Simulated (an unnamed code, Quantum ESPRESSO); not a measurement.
## TbS: heat capacity C_V against temperature, fitted and tested on a withheld row

System: TbS, 1 Tb and 1 S in the cell, space group Fm-3m. Cell as run: a = 3.863, b = 3.863, c = 3.863 Å, angles 60.0, 60.0, 60.0°, 2 atoms.

Method: DFT PBEsol, scalar-relativistic, plane waves, PseudoDojo norm-conserving, 4f in core pseudopotentials (Quantum ESPRESSO 7.5). Settings shared by all rows: cutoff 42 Ry, 12×12×12 k-mesh, Marzari-Vanderbilt occupations, smearing width 0.02 Ry, 4×4×4 q-mesh, acoustic sum rule “crystal”, DOS mesh 14×14×14. The files freeze the 4f shell of Tb into the core, so its moment is left out. λ is 0.58 by Gaussian broadening on the dense mesh and 0.61 by the unnamed code's sums without a broadening; neither is converged in the meshes. These are harmonic frequencies at zero temperature: anharmonic shifts and linewidths and thermal expansion are left out. Spin-orbit coupling is left out, which can matter for the heavy elements here. The runs are without spin polarisation, although the cell has an odd electron count or an open d or f shell, so a magnetic state was not tested. The cutoff lies under the value recommended for these files.

Harmonic thermodynamic functions per atom, summed over the density of states scaled to three modes an atom; melting is ignored.

Computed values, one withheld:

| temperature (K) | heat capacity C_V (J/mol-atom/K) |
| --- | --- |
| 0 | 0.00 |
| 50 | 7.80 |
| 100 | 14.43 |
| 200 | 20.88 |
| 300 | 22.95 |
| 400 | 23.78 |
| 500 | 24.18 |
| 600 | 24.41 |
| 700 | 24.55 |
| 800 | 24.64 |
| 900 | 24.70 |
| 1000 | ? |

What heat capacity C_V should the row at temperature = 1000 K hold? Fit a suitable law to the other rows.

**Law.** At high temperature the harmonic heat capacity approaches 3R as C_V = 3R (1 − Θ²/20T² + b/T⁴), a parabola in 1/T², with Θ the second-moment Debye temperature. Only rows above 0.85 × 3R are used. In symbols, C_V = c0 + c1 w + c2 w², w = 10⁴/T², with heat capacity C_V in J/mol-atom/K.

**Fit.** Least squares on 7 rows gives c0 = 24.9395, c1 = -19.4612 and c2 = 14.0202.

| temperature (K) | w | computed | fit | computed − fit |
| --- | --- | --- | --- | --- |
| 300 | 0.11111 | 22.95 | 22.950 | 0.000 |
| 400 | 0.0625 | 23.78 | 23.778 | 0.002 |
| 500 | 0.04 | 24.18 | 24.183 | -0.003 |
| 600 | 0.027778 | 24.41 | 24.410 | 0.000 |
| 700 | 0.020408 | 24.55 | 24.548 | 0.002 |
| 800 | 0.015625 | 24.64 | 24.639 | 0.001 |
| 900 | 0.012346 | 24.70 | 24.701 | -0.001 |

The intercept, 24.94, stands against 3R = 24.94 J/(mol K). From the linear term, Θ = √(−20 × 10⁴ c1 / c0) = 395 K.

**Prediction.** At temperature = 1000 K, w = 0.01, so the law predicts 24.746 J/mol-atom/K. The computed value is 24.75 J/mol-atom/K, within one unit of its last digit of the prediction. The row lies beyond the fitted rows, so this is an extrapolation. The miss is of the size of the rounding of the printed values.

Wall times in the study that this comes from, which may hold more runs than are used here (PBEsol, TbS, 2 atoms, k-mesh 12×12×12, cutoff 42 Ry, q-mesh 4×4×4), on shared hosts:

| program | run | hardware | wall time |
| --- | --- | --- | --- |
| Quantum ESPRESSO's ph.x | phonons by linear response | 4 MPI ranks of Intel Xeon 6975P-C (Granite Rapids) | 27 min |
| Quantum ESPRESSO's matdyn.x | phonon density of states, Eliashberg function | 1 thread of Intel Xeon 6975P-C (Granite Rapids) | 11 s |

Each time is that of one step. Some steps read the files of earlier runs, which need not all be listed here.

[Hosts, paths, dates, database ids (printed as entryN), source tags and the programs' standing remarks are cut or masked in the printed files.]
